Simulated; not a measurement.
# MnF3: parallel and opposed starts

A self-consistent run ends on one state, which hangs on the start. Several orders of MnF3 are therefore started and their energies compared.

Method: PBEsol with U = 4 eV on Mn d; plane-wave spin-polarised DFT, collinear, default PAW files, self-consistent single point.

### 1. The starting structure

The structure is monoclinic, space group C2/m (No. 12). Conventional cell: a = 5.587 Å, b = 8.871 Å, c = 4.772 Å, α = 90.00°, β = 90.83°, γ = 90.00°. Mn has 6 F at 1.87 to 2.16 Å nearest. F has 2 Mn at 1.87 to 2.16 Å nearest. F has 2 Mn at 1.95 Å nearest. Farther neighbours and most contacts between anions are not listed.

### 2. Start 1: ferro ++

The density is converged from the given moments; the state reached depends on that start.

All moments start parallel, the simplest order.

input.yaml

```yaml
crystal:
  lattice:
    - [2.79369, -4.435335, 0.0]
    - [2.79369, 4.435335, 0.0]
    - [-0.06933, 0.0, 4.771199]
  atoms:
    - { symbol: Mn, position: [0.669858, 0.330142, 0.5], spin: 4.5 }
    - { symbol: Mn, position: [0.330142, 0.669858, 0.5], spin: 4.5 }
    - { symbol: F, position: [0.977486, 0.35044, 0.715546] }
    - { symbol: F, position: [0.35044, 0.977486, 0.715546] }
    - { symbol: F, position: [0.62033, 0.62033, 0.718191] }
    - { symbol: F, position: [0.37967, 0.37967, 0.281809] }
    - { symbol: F, position: [0.64956, 0.022514, 0.284454] }
    - { symbol: F, position: [0.022514, 0.64956, 0.284454] }
magnetization:
  spin_polarized: true
kpoints:
  mp_grid: { grid: [6, 6, 6] }
hamiltonian:
  xc: pbesol
  hubbard:
    sites: [{ species: Mn, l: d, u_eff: 4.0 }]
    projectors: ortho-atomic
scf:
  occupations: { method: fermi_dirac, width: 0.05 }
checkpoint:
  write: ground.run
  compress: false
  write_wavefunctions: false
  write_every: 100000
```

On the command line:

```console
> dft run input.yaml --threads 4 --pin off --max-ram 8192MiB --backend cpu --events-out ev --progress --plain --runs-dir out
```

Planned after this: start 2: antiferro +−; run 3 (antiferro q=(1/2,1/2,0) +−+−); run 4 (antiferro q=(0,0,1/2) +−+−); order 5, typed as antiferro q=(1/2,1/2,1/2) +−−+; start 6: antiferro +−; order 7, typed as ferro ++; start 8: antiferro q=(0,0,1/2) +−+−; run 9 (antiferro q=(1/2,1/2,0) +−+−); the states side by side; check by the couplings. Settings of the main run: cutoff 420 eV, 6×6×6 k-mesh, Fermi-Dirac occupations, smearing width 0.05 eV, start orbitals atoms, PAW set soft 2.

In doubt: warnings of the run leave room for a lower electronic state (in some of the runs), so energies may not be the lowest and differences between runs may mislead.

Q: Predict the largest site moment in that state.

Of the runs that finished, the antiferromagnetic state from the start «antiferro q=(1/2,1/2,1/2) +−−+» lies lowest, with moments up to 3.33 μB, 5.1 meV a magnetic atom below the next, another antiferromagnetic state. The moments on Mn change by no more than 1 % between the orders, so they keep their size. A coupling run on the lowest state with moments reads a negative rotation (-0.17 meV a cell at q = (0.00, 0.00, -0.50) of its cell, a point of a coarse mesh), so another order, collinear or not, may lie lower; for orders in the ranking the self-consistent energies outweigh this reading.

| Property | Result |
| --- | --- |
| lowest state found | antiferromagnetic (started as antiferro q=(1/2,1/2,1/2) +−−+) |
| largest site moment in that state | 3.33 μB |
| net moment a cell in that state | 0 μB |
| next state | antiferromagnetic, 5.06 meV a magnetic atom higher |

The couplings rank the orders otherwise than the self-consistent runs; why was not tested.

Measured cost of this study's runs, whether or not they are used above (PBEsol+U, spin-polarised, MnF3, cutoff 420 eV), all on 4 threads of Arm Neoverse V1, shared host:

| run | atoms | k-mesh | runs | wall time |
| --- | --- | --- | --- | --- |
| SCF | 8 | 6×6×6 | 4 | 17 to 28 s each |
| SCF | 16 | 3×6×6 | 3 | 22 to 38 s each |
| SCF | 16 | 6×6×3 | 2 | 26 s each |
| SCF, exchange couplings and bands, from a saved state | 16 | 3×6×6 | 1 | 25 min |

Each time is that of one step. Some steps read the files of earlier runs, which need not all be listed here.

[Logs and program files are shortened in this print: banners, set-up blocks, solver, clock and traceback lines can be left out without a mark of their own.]

[Logs are printed without paths, hosts, clocks, repeated set-up lines and the standing remarks that a program may print on its own settings, such as how far it seeks lower states.]

[Hosts, paths, dates, database ids (printed as entryN), source tags and the programs' standing remarks are cut or masked in the printed files.]

[Where a cell is said to come from a database of computed structures, the database is the Materials Project.]
